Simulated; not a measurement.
**C (Fd-3m): V_C, q = +2**

Aim: the structure, spin and electronic states of V_C in C (Fd-3m) with charge +2. The model is a cell of 128 host atoms with 1 C taken out.

Method: plane-wave PAW DFT, PBEsol; relaxation and single points of a defect supercell at fixed charge in a uniform background.

**1. Set-up**

The cell holds 127 atoms: 127 C. Its edges and angles: a = 10.052 Å, b = 10.052 Å, c = 10.052 Å, α = 60.0°, β = 60.0°, γ = 60.0°. It derives from C (space group Fd-3m). Nearest the centre at fractional (0.500, 0.500, 0.500): C85 at 1.54 Å, C54 at 1.54 Å, C78 at 1.54 Å, C84 at 1.54 Å, C77 at 2.51 Å, C53 at 2.51 Å, C55 at 2.51 Å, C83 at 2.51 Å. The cell carries charge +2.

Known beforehand: the electronic dielectric constant, 5.87, and the static one, 5.87, from a response run on this crystal (DFPT, PBEsol) at that run's own cell.

The cell's shortest repeat is 10.1 Å.

The run is spin-polarised, with the moment locked to 2 μB.

**2. Relaxation, PBEsol**

Each atom starts 0.05 Å or so off its site in a random direction: a symmetric start keeps its symmetry, and would miss off-centre moves and Jahn–Teller distortions. Forces are taken at one point at (¼, ¼, ¼). The cell holds 2 electrons fewer than the neutral one, with a uniform background that keeps it neutral on the whole. The moment is locked at 2 μB to get this spin state; other moments, where tried, are runs of their own.

The input, qp2_M2.relax/input.yaml:

```yaml
crystal:
  lattice:
    - [0.0, 1.77688093, 1.77688093]
    - [1.77688093, 0.0, 1.77688093]
    - [1.77688093, 1.77688093, 0.0]
  atoms:
    - { symbol: C, position: [0.0, 0.0, 0.0] }
    - { symbol: C, position: [0.25, 0.25, 0.25] }
  supercell: [4, 4, 4]
  defects: [{ vacancy: 84 }]
total_charge: 2
basis:
  ecutwfc: 420
  xc_grid: 2
hamiltonian:
  xc: pbesol
  pseudopotentials: { kind: paw, paw: { folder: soft_1 }, xc_functional: pbe }
kpoints:
  mp_grid: { grid: [1, 1, 1], shift: [0.25, 0.25, 0.25] }
magnetization:
  spin_polarized: true
  initial_magnetization: 2
  spin_locking: { lock_magnetization: hard }
scf:
  occupations: { method: fixed }
  max_iter: 100
output:
  forces: true
  charged_corrections: { epsilon: 5.87, static_epsilon: 5.87 }
relax:
  f_tol: 0.02
  max_steps: 80
  random_displacement: { amplitude: 0.05, seed: 2447 }
checkpoint:
  write: "../qp2_M2.relax.run"
  compress: false
  write_wavefunctions: true
  write_every: 100000
```

Command:

```console
$ dft run input.yaml --threads 8 --pin off --max-ram 15073MiB --backend cpu --events-out ev --progress --plain --runs-dir out
```

Numbers of over 12 decimals in the logs are rounded to 6 here.

Log:

```text
[... repeated set-up lines and file paths are left out, and long positions are rounded to six places ...]
Engine: dft, aarch64-unknown-linux-gnu
Pseudopotentials: kind: paw
Pseudopotential: C, paw, valence charge 4, recommended cutoff 420 eV (normal), soft_1/C.paw
Functional definition: PBEsol
  exchange = pbesol_x
  correlation = pbesol_c
Crystal: 127 atoms, lattice volume = 718.100 Å³
Basis set: ecut = 420 eV, 14163 PW (Γ), exchange–correlation on 144×144×144 points (8 copies of the dense FFT grid, shifted against one another)
Bands: 381, of which v1, the nominal top of the filled ones, is band 253 counted from 1 (252 counted from 0)
Symmetry: 1 space group operations
k-points: 1
Non-local potential: C, projectors of the file, l = 0: 2, l = 1: 2, l = 2: 1
PAW form: soft (Blöchl's): semilocal exchange-correlation on the pseudo side does not see the compensation charge
PAW frozen core: C, regenerated for the run's functional, and the local potential with it (the file was generated under x = pbe(κ = 0.804, μ = 0.219515), c = pbe(β = 0.066725))
PAW one-centre angular grid: C, 110 points (default); XC on 64 Gauss nodes
Initial density: superposition of atomic densities (chi_scale 0.1, normalization cell)
Starting moments: Σ|m| = 2 μB on 127 of 127 sites
Initial wavefunctions: pseudopotential atomic-orbital guess
Functional: x = pbesol(κ = 0.804, μ = 0.123457), c = pbesol(β = 0.046)
SCF iter   1: F=—  HF=-31374.427427 eV  |F-HF|=—  |Δ(HF+E_count)|=         —  Δρ=7.01e-2 (↑7.00e-2 ↓7.01e-2)  dr2=1.00e2  dr2_m=1.41e-1  M=2.000 μB ∫|m|=2.001 μB  β_m=0.30  ethr=3.10e-3  ⟨swp⟩=5.0  Hψ=2576  notcnv=0  defer=250
preconditioner: auto → Resta (q_TF=auto, 2.574 Å⁻¹)  ε∞=4.3  [insulator: Δε(μ)=0.115 eV  Ē_g=17.083 eV  n_scr=180 (ndim 8)  ℏωp=31.2 eV  f_vac=0.000  ε∞_Penn≈4.3]
spin=Collinear: Resta preconditioning applied to the charge; magnetization (m = ρ↑ − ρ↓) channel mixes plain (no charge-response kernel on spin).
SCF iter   2: F=—  HF=-31356.230369 eV  |F-HF|=—  |Δ(HF+E_count)|=    1.82e1  Δρ=5.07e-2 (↑5.07e-2 ↓5.06e-2)  dr2=5.24e1  dr2_m=8.54e-2  M=2.000 μB ∫|m|=2.007 μB  β_m=0.65  ethr=3.10e-3  ⟨swp⟩=3.0  Hψ=1289  notcnv=0  defer=251
SCF iter   3: F=—  HF=-31336.739039 eV  |F-HF|=—  |Δ(HF+E_count)|=    1.95e1  Δρ=1.58e-2 (↑1.58e-2 ↓6.91e-3)  dr2=5.28e0  dr2_m=1.74e-1  M=2.000 μB ∫|m|=2.085 μB  β_m=0.55  ethr=3.10e-3  ⟨swp⟩=3.0  Hψ=1164  notcnv=0  defer=250
SCF iter   4: F=—  HF=-31336.110994 eV  |F-HF|=—  |Δ(HF+E_count)|=   6.28e-1  Δρ=6.53e-3 (↑6.53e-3 ↓3.17e-3)  dr2=5.64e-1  dr2_m=4.83e-2  M=2.000 μB ∫|m|=2.109 μB  β_m=0.62  ethr=1.04e-3  ⟨swp⟩=3.0  Hψ=804  notcnv=0  defer=252
SCF iter   5: F=—  HF=-31336.215569 eV  |F-HF|=—  |Δ(HF+E_count)|=   1.05e-1  Δρ=7.69e-3 (↑7.69e-3 ↓2.23e-3)  dr2=9.53e-1  dr2_m=6.31e-2  M=2.000 μB ∫|m|=2.119 μB  β_m=0.48  ethr=1.11e-4  ⟨swp⟩=3.0  Hψ=895  notcnv=0  defer=252
SCF iter   6: F=—  HF=-31336.174953 eV  |F-HF|=—  |Δ(HF+E_count)|=   4.06e-2  Δρ=2.14e-3 (↑2.14e-3 ↓1.16e-3)  dr2=5.30e-2  dr2_m=6.51e-3  M=2.000 μB ∫|m|=2.118 μB  β_m=0.54  ethr=1.11e-4  ⟨swp⟩=2.5  Hψ=661  notcnv=0  defer=252
SCF iter   7: F=—  HF=-31336.182031 eV  |F-HF|=—  |Δ(HF+E_count)|=   7.08e-3  Δρ=1.63e-3 (↑1.63e-3 ↓6.30e-4)  dr2=2.11e-2  dr2_m=5.36e-3  M=2.000 μB ∫|m|=2.122 μB  β_m=0.60  ethr=1.05e-5  ⟨swp⟩=3.0  Hψ=707  notcnv=0  defer=252
SCF iter   8: F=—  HF=-31336.186825 eV  |F-HF|=—  |Δ(HF+E_count)|=   4.79e-3  Δρ=8.44e-4 (↑8.44e-4 ↓2.47e-4)  dr2=4.30e-3  dr2_m=1.81e-3  M=2.000 μB ∫|m|=2.129 μB  β_m=0.80  ethr=4.18e-6  ⟨swp⟩=2.0  Hψ=627  notcnv=0  defer=252
SCF iter   9: F=—  HF=-31336.187712 eV  |F-HF|=—  |Δ(HF+E_count)|=   8.87e-4  Δρ=6.88e-4 (↑6.88e-4 ↓9.73e-5)  dr2=4.05e-3  dr2_m=9.62e-4  M=2.000 μB ∫|m|=2.133 μB  β_m=0.90  ethr=8.50e-7  ⟨swp⟩=2.0  Hψ=886  notcnv=0  defer=248
SCF iter  10: F=—  HF=-31336.188064 eV  |F-HF|=—  |Δ(HF+E_count)|=   3.52e-4  Δρ=3.38e-4 (↑3.38e-4 ↓3.59e-5)  dr2=1.13e-3  dr2_m=2.10e-4  M=2.000 μB ∫|m|=2.135 μB  β_m=0.95  ethr=8.00e-7  ⟨swp⟩=2.0  Hψ=731  notcnv=0  defer=248
SCF iter  11: F=—  HF=-31336.188109 eV  |F-HF|=—  |Δ(HF+E_count)|=   4.51e-5  Δρ=1.13e-4 (↑1.13e-4 ↓1.31e-5)  dr2=1.42e-4  dr2_m=2.07e-5  M=2.000 μB ∫|m|=2.136 μB  β_m=0.91  ethr=2.23e-7  ⟨swp⟩=2.0  Hψ=800  notcnv=0  defer=248
SCF iter  12: F=—  HF=-31336.188112 eV  |F-HF|=—  |Δ(HF+E_count)|=   2.59e-6  Δρ=2.89e-5 (↑2.89e-5 ↓1.07e-5)  dr2=7.84e-6  dr2_m=1.84e-6  M=2.000 μB ∫|m|=2.136 μB  β_m=0.96  ethr=1.98e-9  ⟨swp⟩=2.0  Hψ=2202  notcnv=0
SCF iter  13: F=—  HF=-31336.188114 eV  |F-HF|=—  |Δ(HF+E_count)|=   1.57e-6  Δρ=2.23e-5 (↑2.23e-5 ↓5.80e-6)  dr2=4.87e-6  dr2_m=1.02e-6  M=2.000 μB ∫|m|=2.136 μB  β_m=0.98  ethr=1.55e-9  ⟨swp⟩=3.0  Hψ=1544  notcnv=0
SCF iter  14: F=—  HF=-31336.188114 eV  |F-HF|=—  |Δ(HF+E_count)|=   5.13e-7  Δρ=1.06e-5 (↑1.06e-5 ↓4.73e-6)  dr2=1.87e-6  dr2_m=1.77e-7  M=2.000 μB ∫|m|=2.136 μB  β_m=0.85  ethr=9.63e-10  ⟨swp⟩=3.0  Hψ=1417  notcnv=0
SCF iter  15: F=—  HF=-31336.188114 eV  |F-HF|=—  |Δ(HF+E_count)|=   2.91e-8  Δρ=7.74e-6 (↑7.74e-6 ↓1.59e-6)  dr2=5.72e-7  dr2_m=1.23e-7  M=2.000 μB ∫|m|=2.136 μB  β_m=0.88  ethr=3.69e-10  ⟨swp⟩=3.0  Hψ=1268  notcnv=0
SCF iter  16: F=-31336.188114 eV  HF=-31336.188114 eV  |F-HF|=6.81e-8  |Δ(HF+E_count)|=   4.99e-8  Δρ=3.33e-6 (↑3.33e-6 ↓8.34e-7)  dr2=1.04e-7  dr2_m=2.31e-8  M=2.000 μB ∫|m|=2.136 μB  ethr=1.13e-10  ⟨swp⟩=2.0  Hψ=1268  notcnv=0
SCF 1 converged in 16 iterations: F = -31336.188114 eV  dr2 = 1.04e-7
  greatest PAW one-centre occupation: 0.674 electrons in one spin orbital (limit 2), on the C atom at site 84 (counted from 0), in its partial waves of l = 0
relax step   1: F+E_penalty+E_count = -31336.18811399 eV  Δ(F+E_penalty+E_count) = +0.000e0 eV  max|allowed force component| = 3.693e0 eV/Å  Δτ_max = 0.0000 Å  (16 SCF iters, dr2 threshold 1.00e-5 eV, accepted)
[... the SCF cycles and remarks between the steps are left out from here to the last step ...]
relax step   2: F+E_penalty+E_count = -31342.37217230 eV  Δ(F+E_penalty+E_count) = -6.184e0 eV  max|allowed force component| = 2.159e0 eV/Å  Δτ_max = 0.1102 Å  (9 SCF iters, dr2 threshold 1.00e-4 eV, accepted)
relax step   3: F+E_penalty+E_count = -31343.97221436 eV  Δ(F+E_penalty+E_count) = -1.600e0 eV  max|allowed force component| = 3.492e-1 eV/Å  Δτ_max = 0.0612 Å  (9 SCF iters, dr2 threshold 1.00e-4 eV, accepted)
relax step   4: F+E_penalty+E_count = -31343.97592270 eV  Δ(F+E_penalty+E_count) = -3.708e-3 eV  max|allowed force component| = 4.014e-1 eV/Å  Δτ_max = 0.0316 Å  (9 SCF iters, dr2 threshold 7.62e-6 eV, accepted)
[...]
relax step  10: F+E_penalty+E_count = -31344.00913666 eV  Δ(F+E_penalty+E_count) = -3.251e-4 eV  max|allowed force component| = 1.778e-2 eV/Å  Δτ_max = 0.0015 Å  (7 SCF iters, dr2 threshold 1.18e-6 eV, accepted)
relax step  11: F+E_penalty+E_count = -31344.00913667 eV  Δ(F+E_penalty+E_count) = -1.138e-8 eV  max|allowed force component| = 1.778e-2 eV/Å  Δτ_max = 0.0000 Å  (3 SCF iters, accepted)
relax step  12: F+E_penalty+E_count = -31344.00935516 eV  Δ(F+E_penalty+E_count) = -2.185e-4 eV  max|allowed force component| = 3.915e-3 eV/Å  Δτ_max = 0.0015 Å  (9 SCF iters, accepted)
SCF iter   1: F=—  HF=-31344.010067 eV  |F-HF|=—  |Δ(HF+E_count)|=         —  Δρ=1.04e-4 (↑4.81e-5 ↓1.04e-4)  dr2=8.64e-5  dr2_m=1.14e-5  M=2.000 μB ∫|m|=2.118 μB  β_m=0.30  ethr=1.56e-7  ⟨swp⟩=4.0  Hψ=1318  notcnv=0  defer=247
SCF iter   2: F=—  HF=-31344.009357 eV  |F-HF|=—  |Δ(HF+E_count)|=   7.11e-4  Δρ=7.37e-5 (↑3.42e-5 ↓7.37e-5)  dr2=3.80e-5  dr2_m=6.38e-6  M=2.000 μB ∫|m|=2.118 μB  β_m=0.62  ethr=1.71e-8  ⟨swp⟩=1.0  Hψ=778  notcnv=0  defer=244
SCF iter   3: F=—  HF=-31344.009350 eV  |F-HF|=—  |Δ(HF+E_count)|=   6.53e-6  Δρ=1.49e-5 (↑1.39e-5 ↓1.49e-5)  dr2=5.20e-6  dr2_m=5.23e-7  M=2.000 μB ∫|m|=2.118 μB  β_m=0.57  ethr=7.51e-9  ⟨swp⟩=2.0  Hψ=947  notcnv=0  defer=244
SCF iter   4: F=—  HF=-31344.009350 eV  |F-HF|=—  |Δ(HF+E_count)|=   2.86e-7  Δρ=7.31e-6 (↑7.31e-6 ↓5.95e-6)  dr2=2.64e-7  dr2_m=2.44e-7  M=2.000 μB ∫|m|=2.118 μB  β_m=0.66  ethr=1.03e-9  ⟨swp⟩=2.0  Hψ=847  notcnv=0  defer=244
SCF iter   5: F=—  HF=-31344.009350 eV  |F-HF|=—  |Δ(HF+E_count)|=   3.03e-7  Δρ=5.67e-6 (↑5.67e-6 ↓3.32e-6)  dr2=8.98e-8  dr2_m=1.27e-7  M=2.000 μB ∫|m|=2.118 μB  β_m=0.83  ethr=1.98e-11  ⟨swp⟩=4.0  Hψ=1869  notcnv=0
iter 6 did not close the SCF: its close was put off for a magnetic moment that had not settled (scf_convergence_deferred on its scf_iter line)
SCF iter   6: F=-31344.009351 eV  HF=-31344.009351 eV  |F-HF|=3.52e-8  |Δ(HF+E_count)|=   2.17e-7  Δρ=2.73e-6 (↑1.21e-6 ↓2.73e-6)  dr2=6.51e-8  dr2_m=2.07e-8  M=2.000 μB ∫|m|=2.118 μB  β_m=0.85  ethr=1.77e-11  ⟨swp⟩=4.0  Hψ=1824  notcnv=0
iter 7 did not close the SCF: its close was put off for a magnetic moment that had not settled (scf_convergence_deferred on its scf_iter line)
SCF iter   7: F=-31344.009351 eV  HF=-31344.009351 eV  |F-HF|=1.61e-8  |Δ(HF+E_count)|=   5.90e-8  Δρ=1.67e-6 (↑1.67e-6 ↓4.43e-7)  dr2=2.61e-8  dr2_m=5.97e-9  M=2.000 μB ∫|m|=2.118 μB  β_m=0.85  ethr=1.29e-11  ⟨swp⟩=1.5  Hψ=1807  notcnv=0
SCF iter   8: F=-31344.009351 eV  HF=-31344.009351 eV  |F-HF|=5.86e-10  |Δ(HF+E_count)|=   5.36e-9  Δρ=4.03e-7 (↑4.03e-7 ↓1.93e-7)  dr2=1.29e-9  dr2_m=4.71e-10  M=2.000 μB ∫|m|=2.118 μB  ethr=5.15e-12  ⟨swp⟩=1.0  Hψ=1742  notcnv=0
SCF 13 converged in 8 iterations: F = -31344.009351 eV  dr2 = 1.29e-9
relax step  13: F+E_penalty+E_count = -31344.00935064 eV  Δ(F+E_penalty+E_count) = +4.523e-6 eV  max|allowed force component| = 5.547e-3 eV/Å  Δτ_max = 0.0005 Å  (8 SCF iters, accepted)
NSCF: frozen V_eff on 1 k-points
the band table was solved once a step of the walk had ended and its energy, with any forces and stress, was formed, with the checks that follow a solve (3730 applications of the Hamiltonian). They found nothing against the state; [...]
SCF converged after 8 iterations
Stability checked in part: among states of this total moment the steps that led to this state did not find it unstable. No probe was made; neither looks for a lower state of another moment (fixed_total_moment; see scf.lower_state_search)
Magnetization: 2.0000 μB (254.0000 up, 252.0000 down)
Absolute magnetization: 2.1212 μB (∫|ρ↑−ρ↓|, with the PAW one-centre terms)
Spin contamination: 0.0042 ħ² per cell (⟨S²⟩ above its minimum at these occupations)
Per-site moments (μB) at R_I (Å): [(0.0091021, 0.633365), (0.00440024, 0.633365), (0.00632279, 0.633703), [... 124 left out ...]
Free energy (F): -31344.009351 eV
Harris-Foulkes:  -31344.009351 eV  (|F-HF|=5.86e-10)
Internal energy: -31344.009351 eV  (E = F + TS)
E sigma→0 (E₀):  -31344.009351 eV
Fermi energy:    13.672111 (↑ 14.283245, ↓ 12.916223) eV
--- Per-component energies (eV) ---
  E_band       = 2170.423032
  E_kinetic    = 11367.706815
  E_local      = -7188.984499  (includes V_loc(G=0)·N_el)
  E_nonlocal   = 2914.214247
  E_hartree    = 1746.754858
  E_xc         = -5997.028745
  E_vxc        = -7427.705636  (∫ρ·V_xc dr)
  E_paw        = -12198.868081  (= ΣΔE_a)
  E_vpaw       = -988.320140  (= ΣTr[D̂ρ^β])
  E_aug_tail   = 0.002565  (compensation charges beyond the density's cutoff)
  E_ewald      = -21990.486272
  E_core_change = 2.679762  (= ΣΔE_core)
  E_smearing   = -0.000000  (= −TS)
  E_closure    = -0.000000  (closes the sum)
  E_deformation_potential = 43.275787  (in the stress; not in F)
  Σ components = -31344.009351   (vs F -31344.009351, Δ=0.00e0)
--- Forces (eV/Å), atoms counted from 1 ---
  atom   1  C      0.00477715     0.00054264     0.00311987
  atom   2  C     -0.00351499     0.00014518    -0.00034878
  [... 50 atoms left out ...]
  atom  53  C     -0.00317402    -0.00026846    -0.00217650
  atom  54  C      0.00001083    -0.00011055    -0.00093896
  atom  55  C     -0.00288691     0.00127387    -0.00294456
  [... 5 atoms left out ...]
  atom  61  C     -0.00263425    -0.00125487     0.00067130
  [... 16 atoms left out ...]
  atom  78  C     -0.00260264     0.00046016    -0.00121825
  atom  79  C      0.00278960    -0.00189216    -0.00020195
  [... 4 atoms left out ...]
  atom  84  C      0.00048916    -0.00001555     0.00086254
  atom  85  C      0.00040435    -0.00199810     0.00019922
  [... 6 atoms left out ...]
  atom  92  C     -0.00038965    -0.00094283    -0.00178224
  [... 15 atoms left out ...]
  atom 108  C     -0.00030462    -0.00293459     0.00230797
  [... 19 atoms left out ...]
  max |Σ_I F_I| component: 2.05e-5 eV/Å
--- Charged-cell corrections in eV (Makov–Payne, q = +2.000 e, ε = 5.870) ---
  F (periodic)     = -31344.009351  (uncorrected; the corrections below are reported, never added to it)
  E_corr1          = +1.582420  (monopole, q²α_M/2εL)
  F Makov-Payne    = -31342.426931  (F + E_corr1; no measured alignment; for a localised charge, not one spread in a band: unchecked)
  no potential alignment in this run, which stands beside a crystal: run the host's input off dft write-host-input, and read the two finished runs by dft place-levels (neither reads a slab, a wire or a sheet, whose cell leaves a vacuum)
--- Band table (eV) ---
  k-point 0 ↑: bands = ["-8.1702", "-7.3058", "-6.7706", "-6.7681", [... 373 left out ...] "24.1958", "24.2250", "24.3228", "24.3521"]
  k-point 0 ↓: bands = ["-8.1512", "-7.2861", "-6.7546", "-6.7506", [... 373 left out ...] "24.2179", "24.2586", "24.3408", "24.3760"]
--- Relaxed structure (13 steps of the walk, 12 accepted, 0 SCFs on fresh bases) ---
  F+E_penalty+E_count = -31344.00935064 eV   max|allowed force component| = 5.547e-3 eV/Å
  atoms:
    - { symbol: C, position: [0.000890, -0.000592, -0.000235] }
    - { symbol: C, position: [0.062372, 0.062220, 0.062556] }
    [... 50 atoms left out ...]
    - { symbol: C, position: [0.251816, 0.499110, 0.499446] }
    - { symbol: C, position: [0.297045, 0.566369, 0.566696] }
    - { symbol: C, position: [0.253591, 0.498957, 0.747908] }
    [... 5 atoms left out ...]
    - { symbol: C, position: [0.253588, 0.747582, 0.499288] }
    [... 16 atoms left out ...]
    - { symbol: C, position: [0.567150, 0.296298, 0.567001] }
    - { symbol: C, position: [0.499694, 0.253037, 0.747925] }
    [... 4 atoms left out ...]
    - { symbol: C, position: [0.567144, 0.566660, 0.296625] }
    - { symbol: C, position: [0.568828, 0.568023, 0.568375] }
    [... 6 atoms left out ...]
    - { symbol: C, position: [0.501382, 0.748734, 0.500596] }
    [... 15 atoms left out ...]
    - { symbol: C, position: [0.748111, 0.252953, 0.499446] }
    [... 19 atoms left out ...]
```

Run time: 9.1 min. Hardware: 8 threads of Arm Neoverse N1, shared host; peak memory 3.3 GiB; 64 min of CPU time.

The steps of the relaxation:

```
step  energy less that of the first step (eV)  largest force component (eV/Å)
   1                                   0.0000                          3.6935
   2                                  -6.1841                          2.1591
   3                                  -7.7841                          0.3492
   4                                  -7.7878                          0.4014
   5                                  -7.4539                          1.1919
   6                                  -7.8190                          0.0480
   7                                  -7.8198                          0.0191
   8                                  -7.8202                          0.0179
   9                                  -7.8207                          0.0367
  10                                  -7.8210                          0.0178
  11                                  -7.8210                          0.0178
  12                                  -7.8212                          0.0039
  13                                  -7.8212                          0.0055
```

Relaxation step 5 was tried and not accepted.

The atoms that moved most (Å, from the sites as typed, ahead of the random displacement, the mean shift of all atoms taken out):

```
atom      dx      dy      dz  length
 C85   0.084   0.085   0.085   0.146
 C84  -0.080  -0.082   0.063   0.131
 C78  -0.080   0.063  -0.082   0.131
 C54   0.060  -0.082  -0.082   0.131
 C79   0.010  -0.019   0.020   0.029
 C90   0.010   0.020  -0.019   0.029
C114   0.020   0.008  -0.019   0.029
C108   0.020  -0.019   0.008   0.029
```

The largest force component ends at 0.0055 eV/Å, within the tolerance of 0.02 eV/Å. The energy fell by 7.82 eV, counted from the randomly displaced start.

Neighbours of the ideal centre at the end:

```
atom  distance (Å)
 C54         1.666
 C84         1.669
 C78         1.672
 C85         1.684
 C61         2.483
 C90         2.484
 C55         2.484
C114         2.487
 C79         2.487
C108         2.489
 C53         2.502
 C83         2.502
 C77         2.504
 C92         2.510
 C86         2.512
C116         2.516
```

[end of part 1 of 2]

[Logs are printed without paths, hosts, clocks, repeated set-up lines and the standing remarks that a program may print on its own settings, such as how far it seeks lower states.]

[Hosts, paths, dates, database ids (printed as entryN), source tags and the programs' standing remarks are cut or masked in the printed files.]

[A defect's name tells the site on which it was built; relaxed atoms can leave that site.]

[For some hosts the program warned that the k-mesh of the response run may be too coarse for force constants and the static dielectric constant; such warnings are not shown here.]
